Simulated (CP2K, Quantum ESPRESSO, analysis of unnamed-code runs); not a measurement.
**O_Si (site 2) in SiO2 (P3_221): how far do the levels depend on the basis and the functional? (CP2K)**

We place the charge-transition levels of O_Si (site 2) in SiO2 (P3_221) with atom-centred orbitals, then repeat the energies at other levels of method to see what holds. Model: a cell of 72 host atoms with 1 Si taken out and 1 O put in.

Method: CP2K Gaussian and plane waves DFT, PBEsol, SR-DZVP basis, GTH potentials; charged supercells in a uniform background, point-charge correction with alignment at far sites; the defect is named by its starting site, which the atom put in leaves on relaxing, at some charges or all; energies and band edges count from a defect-free reference that was run again at each level, in CP2K 2026.2.

## Step 1: Set-up

The cell holds 72 atoms: 23 Si and 49 O. Cell: a = 9.833 Å, b = 8.516 Å, c = 10.863 Å, α = 90.0°, β = 90.0°, γ = 90.0°. It derives from SiO2 (space group P3_221). Nearest the centre at fractional (0.633, 0.271, 0.500): O57 at 0.00 Å, O45 at 1.63 Å, O70 at 1.63 Å, O49 at 1.63 Å, O65 at 1.64 Å, Si56 at 3.05 Å, Si41 at 3.05 Å, Si20 at 3.05 Å.

Screening for the image-charge correction: ε∞ = (2.46, 2.46, 2.49), ε0 = (4.57, 4.57, 4.79), from a response run on this crystal (DFPT, PBEsol, Quantum ESPRESSO) at that run's own cell.

The cell's shortest repeat is 8.5 Å.

The lattice is that of the generated start and is not relaxed at this level, so the cell is under some stress. The defect cells started from host positions that belonged to a slightly different cell and were relaxed from there (far atoms can keep part of that offset, which is not corrected); the defect-free reference was therefore run again, with its atoms relaxed in this cell from the symmetric sites after random displacements of about 0.02 Å, and all energies, band edges, site potentials and the largest displacements by state count from it. The distances above are those of the first positions.

## Step 2: Band edges

Levels are counted from the valence top, which comes from the defect-free supercell, zone centre alone; the energy of the host comes from the defect-free supercell at the defects' own k-points, so that the host's part of the sampling error cancels.

The reference run again (same program, basis, grids and k-point as the defect cells; input and log not shown here) gives a total energy of -23541.472 eV, 0.892 eV below the mismatched cell, a highest filled level at 1.468 eV and a lowest empty one at 8.101 eV on its own zero.

The gap at this level is 6.63 eV. The plane-wave run of the sampling test gives 5.89 eV with the same functional, on its own k-points and positions; whether basis, potentials, k-points or positions make the difference was not traced.

Test of the sampling: at the zone centre alone the host's energy lies under 1 meV an atom above its value on a dense mesh of the primitive cell, both taken in plane waves, close enough for the relaxations.

## Step 3: Relaxing each charge state

Each state starts from the atoms near the defect displaced at random, so that no symmetry of the ideal site is imposed. An odd electron count needs spin polarisation, and the total moment is held fixed to keep the state apart from its neighbours in spin. Charge 0 is shown in full.

Input file defect.inp:

```
&GLOBAL
  PROJECT defect
  RUN_TYPE GEO_OPT
  PRINT_LEVEL LOW
&END GLOBAL
&FORCE_EVAL
  METHOD QS
  &DFT
    BASIS_SET_FILE_NAME BASIS_MOLOPT
    POTENTIAL_FILE_NAME GTH_POTENTIALS
    &MGRID
      CUTOFF 500
      REL_CUTOFF 45
      NGRIDS 5
    &END MGRID
    &QS
      METHOD GPW
      EPS_DEFAULT 1.0E-10
      EXTRAPOLATION USE_PREV_P
    &END QS
    &SCF
      SCF_GUESS ATOMIC
      EPS_SCF 1.0E-5
      MAX_SCF 150
      ADDED_MOS 16
      CHOLESKY OFF
      EPS_EIGVAL 1.0E-7
      &DIAGONALIZATION ON
        ALGORITHM STANDARD
      &END DIAGONALIZATION
      &MIXING ON
        METHOD BROYDEN_MIXING
        ALPHA 0.4
        BETA 1.5
        NBUFFER 8
      &END MIXING
      &SMEAR ON
        METHOD FERMI_DIRAC
        ELECTRONIC_TEMPERATURE [K] 116.045
      &END SMEAR
    &END SCF
    &XC
      &XC_FUNCTIONAL
        &GGA_X_PBE_SOL
        &END GGA_X_PBE_SOL
        &GGA_C_PBE_SOL
        &END GGA_C_PBE_SOL
      &END XC_FUNCTIONAL
    &END XC
    &PRINT
      &KPOINTS ON
      &END KPOINTS
      &MULLIKEN ON
        &EACH
          QS_SCF 0
          GEO_OPT 0
          CELL_OPT 0
          MD 0
        &END EACH
        ADD_LAST NUMERIC
      &END MULLIKEN
      &MO ON
        ENERGIES T
        OCCUPATION_NUMBERS T
        &EACH
          QS_SCF 0
          GEO_OPT 0
          CELL_OPT 0
          MD 0
        &END EACH
        ADD_LAST NUMERIC
      &END MO
      &E_DENSITY_CUBE ON
        STRIDE 2 2 2
        &EACH
          QS_SCF 0
          GEO_OPT 0
          CELL_OPT 0
          MD 0
        &END EACH
        ADD_LAST NUMERIC
      &END E_DENSITY_CUBE
      &V_HARTREE_CUBE ON
        STRIDE 2 2 2
        &EACH
          QS_SCF 0
          GEO_OPT 0
          CELL_OPT 0
          MD 0
        &END EACH
        ADD_LAST NUMERIC
      &END V_HARTREE_CUBE
    &END PRINT
  &END DFT
  &SUBSYS
    &CELL
      A 9.8331156000 0.0000000000 0.0000000000
      B 0.0000000000 8.5157280000 0.0000000000
      C 0.0000000000 0.0000000000 10.8632506000
      PERIODIC XYZ
    &END CELL
    &COORD
      Si  1.3466070139 6.2072300000 1.8291719500
      Si  3.8092935254 1.9819958934 1.7849412274
      Si  1.3460820139 2.3065120000 0.0324669500
      Si  3.7857540139 6.5318650000 0.0328599500
      Si  2.2881900139 0.0357620000 3.6279789500
      Si  4.7678313576 4.2329733259 3.6264314295
      O   1.3270960139 7.3003000000 3.0463759500
      O   3.8236298095 3.0589443974 3.0608693674
      O   0.8124560139 3.7252560000 4.8546829500
      O   3.2312562748 7.9858007892 4.8455035566
      O   0.4123300139 1.7497390000 1.2507619500
      O   2.8515640139 5.9733050000 1.2516069500
      O   1.3340340139 1.2297220000 4.1971379500
      O   3.7490958246 5.4229579374 4.2172306716
      O   0.4071710139 6.7453290000 0.6051889500
      O   2.8524510139 2.5227270000 0.6093149500
      O   0.8174980139 4.7778370000 2.4065509500
      O   3.2578750139 0.5546580000 2.4155379500
      Si  1.3424180139 6.2087750000 7.2330539500
      Si  3.8187719631 1.9434143032 7.2173307135
      Si  1.3492040139 2.3005210000 5.4312009500
      Si  3.7838060139 6.5274290000 5.4367959500
      Si  2.2776000139 0.0381500000 9.0315239500
      Si  4.7373390104 4.2842066289 9.0733484298
      O   1.3238090139 7.2963510000 8.4538539500
      O   3.7915356123 3.1165500804 8.4315994688
      O   0.8054910139 3.7272910000 10.2463759500
      O   3.2128470139 7.9462470000 10.2592939500
      O   0.4597339630 1.7353072707 6.6389237557
      O   2.8478810139 5.9686590000 6.6557819500
      O   1.3285810139 1.2356940000 9.5983509500
      O   3.7819620139 5.4608860000 9.5982019500
      O   0.4224500139 6.7782810000 6.0089249500
      O   2.8660822416 2.5188721100 6.0561474679
      O   0.7697110139 4.7905690000 7.8001359500
      O   3.2711114896 0.5460677184 7.7943691442
      Si  6.2283220139 6.2048090000 1.8330519500
      Si  8.7162865860 1.9902210311 1.8234302575
      Si  6.2316810139 2.3089180000 0.0326499500
      Si  8.6584390139 6.5163180000 0.0295789500
      Si  7.1835362282 0.0753592320 3.5978590215
      Si  9.5809865304 4.2701889523 3.6517401268
      O   6.2433604856 7.3412486080 3.0559477297
      O   8.6505763168 3.0317228436 3.0372205414
      O   5.6598281949 3.6751948469 4.8719982332
      O   8.0828369583 7.9472440753 4.8163982617
      O   5.3069194182 1.7001763612 1.2599253644
      O   7.7351120139 5.9682440000 1.2595539500
      O   6.2308555890 1.2100336050 4.1573137149
      O   8.7086412282 5.4927129603 4.2356709923
      O   5.2962500139 6.7506120000 0.6055909500
      O   7.7401820139 2.5343620000 0.6072399500
      O   5.7175702864 4.7717863594 2.4047680352
      O   8.0985888444 0.5331449850 2.4402606473
      Si  6.2476736060 6.1663709579 7.2609828459
      Si  8.6770218962 1.9825181165 7.2799666152
      O   6.2503720845 2.2752823986 5.4657148845
      Si  8.6759750139 6.5354170000 5.4326169500
      Si  7.1324661515 0.0526483347 9.0453463701
      Si  9.5976660139 4.2495980000 9.0316919500
      O   6.2262390139 7.2926510000 8.4478109500
      O   8.6539961350 3.0452265703 8.4938940165
      O   5.6644570139 3.7238200000 10.2568529500
      O   8.1167780139 7.9407910000 10.2527129500
      O   5.2954709218 1.7654001966 6.7012940450
      O   7.7615754112 5.9406071188 6.6897671526
      O   6.2567899860 1.2225742390 9.5568024040
      O   8.6290080139 5.4235750000 9.6125469500
      O   5.2820709193 6.7930288601 5.9879121357
      O   7.7853913443 2.5417881633 5.9856324810
      O   5.6976432674 4.7924571132 7.8461670631
      O   8.0853336508 0.5327274442 7.7775773846
    &END COORD
    &KIND Si
      BASIS_SET DZVP-MOLOPT-SR-GTH-q4
      POTENTIAL GTH-PBE-q4
    &END KIND
    &KIND O
      BASIS_SET DZVP-MOLOPT-SR-GTH-q6
      POTENTIAL GTH-PBE-q6
    &END KIND
    &PRINT
      &ATOMIC_COORDINATES ON
      &END ATOMIC_COORDINATES
      &CELL ON
      &END CELL
    &END PRINT
  &END SUBSYS
  &PRINT
    &FORCES ON
    &END FORCES
  &END PRINT
&END FORCE_EVAL
&MOTION
  &GEO_OPT
    OPTIMIZER BFGS
    MAX_ITER 80
    MAX_FORCE [eV*angstrom^-1] 0.04
    RMS_FORCE [eV*angstrom^-1] 0.04
    MAX_DR 5.0E-2
    RMS_DR 3.0E-2
  &END GEO_OPT
  &PRINT
    &TRAJECTORY ON
    &END TRAJECTORY
    &CELL ON
    &END CELL
    &FORCES ON
    &END FORCES
    &RESTART OFF
    &END RESTART
    &RESTART_HISTORY OFF
    &END RESTART_HISTORY
  &END PRINT
&END MOTION
```

On the command line:

```
> OMP_NUM_THREADS=1 cp2k.psmp -i defect.inp -o defect.out
```

Numbers of over 12 decimals in the logs are rounded to 6 here.

Output:

```text
CP2K| version string:                                       CP2K version 2026.2
 CP2K| Input file name                                                defect.inp

[...]
GLOBAL| Basis set file name                                        BASIS_MOLOPT
 GLOBAL| Potential file name                                      GTH_POTENTIALS
[...]
GLOBAL| Project name                                                     defect
 GLOBAL| Run type                                                        GEO_OPT
[...]
GLOBAL| Total number of message passing processes                             1
 GLOBAL| Number of threads for this process                                    1
[...]
CELL| Volume [angstrom^3]:                                           909.646650
 CELL| Vector a [angstrom]:       9.833     0.000     0.000   |a| =     9.833116
 CELL| Vector b [angstrom]:       0.000     8.516     0.000   |b| =     8.515728
 CELL| Vector c [angstrom]:       0.000     0.000    10.863   |c| =    10.863251
 CELL| Angle (b,c), alpha [degree]:                                    90.000000
 CELL| Angle (a,c), beta  [degree]:                                    90.000000
 CELL| Angle (a,b), gamma [degree]:                                    90.000000
 CELL| Numerically orthorhombic:                                             YES
 CELL| Periodicity                                                           XYZ

[...]
TOTAL NUMBERS AND MAXIMUM NUMBERS

  Total number of            - Atomic kinds:                                   2
                             - Atoms:                                         72
                             - Shell sets:                                    72
                             - Shells:                                       360
                             - Primitive Cartesian functions:                337
                             - Cartesian basis functions:                   1008
                             - Spherical basis functions:                    936

  Maximum angular momentum of- Orbital basis functions:                        2
                             - Local part of the GTH pseudopotential:          2
                             - Non-local part of the GTH pseudopotential:      2

 MODULE QUICKSTEP: ATOMIC COORDINATES IN ANGSTROM

   Atom Kind Element         X             Y             Z       Z(eff)     Mass
[... as in the input ...]

 SCF PARAMETERS         Density guess:                                    ATOMIC
                        --------------------------------------------------------
                        max_scf:                                             150
                        max_scf_history:                                       0
                        max_diis:                                              4
                        --------------------------------------------------------
                        eps_scf:                                        1.00E-05
                        eps_scf_history:                                0.00E+00
                        eps_diis:                                       1.00E-01
                        eps_eigval:                                     1.00E-07
                        --------------------------------------------------------
                        level_shift [a.u.]:                             0.000000
                        added MOs                                        16    0
                        --------------------------------------------------------
                        Mixing method:                            BROYDEN_MIXING
                                                charge density mixing in g-space
                        --------------------------------------------------------
                        Smear method:                                FERMI_DIRAC
                        Electronic temperature [K]:                        116.0
                        Electronic temperature [a.u.]:                  3.67E-04
                        Accuracy threshold:                             1.00E-10
                        --------------------------------------------------------
                        No outer SCF

 BFGS| Use rational function optimization for step estimation:                NO
 BFGS| Use model Hessian for initial guess:                                  YES
 BFGS| Restart Hessian:                                                       NO
 BFGS| Trust radius:                                                       0.472

[...]
***                     STARTING GEOMETRY OPTIMIZATION                      ***
 ***                                   BFGS                                  ***
[...]
Extrapolation method: initial_guess

 Number of electrons:                                                        386
 Number of occupied orbitals:                                                193
 Number of molecular orbitals:                                               209

 Number of orbital functions:                                                936
 Number of independent orbital functions:                                    936

 SCF WAVEFUNCTION OPTIMIZATION

  Step     Update method    Convergence         Total energy    Change
[...]
OPT| Convergence limit for RMS step size                           0.0300000000
 OPT| RMS step size is converged                                             YES
 OPT|
 OPT| Maximum gradient                                              0.0006630542
 OPT| Convergence limit for maximum gradient                        0.0007778762
 OPT| Maximum gradient is converged                                          YES
 OPT|
 OPT| RMS gradient                                                  0.0001271773
 OPT| Convergence limit for RMS gradient                            0.0007778762
 OPT| RMS gradient is converged                                              YES
 OPT| **************************************************************************

[...]
***                    GEOMETRY OPTIMIZATION COMPLETED                      ***
[...]
write_final_structure: Optimization converged, writing XYZ file gladly:
  defect-FINAL-1_47.xyz

 write_final_structure: Optimization converged, writing CIF file gladly:
  defect-FINAL-1_47.cif

 write_final_structure: Done!

                    Reevaluating energy at the minimum

 Extrapolation method: previous_p

 Number of electrons:                                                        386
 Number of occupied orbitals:                                                193
 Number of molecular orbitals:                                               209

 Number of orbital functions:                                                936
 Number of independent orbital functions:                                    936

 SCF WAVEFUNCTION OPTIMIZATION

  Step     Update method    Convergence         Total energy    Change
  ------------------------------------------------------------------------------
     1 Broy./Diag. 0.40E+00     0.00004164      -876.5805862743 -8.77E+02
     2 Broy./Diag. 0.40E+00     0.00005566      -876.5805974003 -1.11E-05
     3 Broy./Diag. 0.40E+00     0.00002362      -876.5805895471  7.85E-06
     4 Broy./Diag. 0.40E+00     0.00000784      -876.5805870795  2.47E-06

  *** SCF run converged in     4 steps ***

  Electronic density on regular grids:       -385.9999999982        0.0000000018
  Core density on regular grids:              385.9999999766       -0.0000000234
  Total charge density on r-space grids:       -0.0000000216
  Total charge density g-space grids:          -0.0000000216

  Overlap energy of the core charge distribution:               6.16763e-07
  Self energy of the core charge distribution:              -2270.717973
  Core Hamiltonian energy:                                    638.012344
  Hartree energy:                                             956.538390
  Exchange-correlation energy:                               -200.413349
  Electronic entropic energy:                                  -0.000000
  Fermi energy:                                                 0.098333

  Total energy:                                              -876.580587
  Total energy (extrapolated to T->0):                       -876.580587

 MO| EIGENVALUES AND OCCUPATION NUMBERS
 MO|
 MO|  Index      Eigenvalue [a.u.]        Eigenvalue [eV]             Occupation
 [... lower levels ...]
 MO|    184               0.041095               1.118255               2.000000
 MO|    185               0.042680               1.161394               2.000000
 MO|    186               0.044865               1.220845               2.000000
 MO|    187               0.045329               1.233467               2.000000
 MO|    188               0.048024               1.306813               2.000000
 MO|    189               0.050829               1.383137               2.000000
 MO|    190               0.052598               1.431256               2.000000
 MO|    191               0.061936               1.685354               2.000000
 MO|    192               0.068284               1.858106               2.000000
 MO|    193               0.072075               1.961268               2.000000
[...]
MO|    205               0.359678               9.787348               0.000000
 MO|    206               0.369807              10.062968               0.000000
 MO|    207               0.373546              10.164713               0.000000
 MO|    208               0.377619              10.275539               0.000000
 MO|    209               0.378725              10.305622               0.000000
 MO| Sum:                                                             386.000000
 MO| E(Fermi):            0.098333 a.u.          2.675790 eV
 MO| Band gap:            0.037976 a.u.          1.033370 eV

 The electron density is written in Cube    file format to the file:

 defect-ELECTRON_DENSITY-1_47.cube

 !-----------------------------------------------------------------------------!
                     Mulliken Population Analysis

 #  Atom  Element  Kind  Atomic population                           Net charge
       1     Si       1          3.123082                              0.876918
       2     Si       1          3.117151                              0.882849
       3     Si       1          3.120548                              0.879452
       4     Si       1          3.116677                              0.883323
       5     Si       1          3.121653                              0.878347
       6     Si       1          3.127299                              0.872701
       7     O        2          6.439288                             -0.439288
       8     O        2          6.410863                             -0.410863
       9     O        2          6.440380                             -0.440380
      10     O        2          6.426455                             -0.426455
[...]
68     O        2          6.436471                             -0.436471
      69     O        2          6.430780                             -0.430780
      70     O        2          6.380459                             -0.380459
      71     O        2          6.430636                             -0.430636
      72     O        2          6.443797                             -0.443797
 # Total charge                            386.000000                 -0.000000

 !-----------------------------------------------------------------------------!

 ENERGY| Total FORCE_EVAL ( QS ) energy [hartree]           -876.580587
```

Elapsed: 72 min, on 1 thread of Arm Neoverse V2, shared host; peak memory 1.8 GiB.

The trajectory file begins after the first move, so step 0 below is not the start; the moves count from the displaced start. The last entry is the final structure solved once more.

(Continued in part 2 of 2.)

[Logs are printed without paths, hosts, clocks, repeated set-up lines and the standing remarks that a program may print on its own settings, such as how far it seeks lower states.]

[Hosts, paths, dates, database ids (printed as entryN), source tags and the programs' standing remarks are cut or masked in the printed files.]

[For some hosts the program warned that the k-mesh of the response run may be too coarse for force constants and the static dielectric constant; such warnings are not shown here.]

[Charge tables in the logs are Mulliken or Hirshfeld populations, whose sizes and signs can differ; where basis functions stand at a vacancy, SIESTA counts their charge against the missing atom's valence.]

[In relaxation paths of CP2K, step 0 can be the structure after the first move, since the trajectory file begins there, and the last row can be the final structure solved once more.]

[This study's Quantum ESPRESSO runs used version 7.5.]
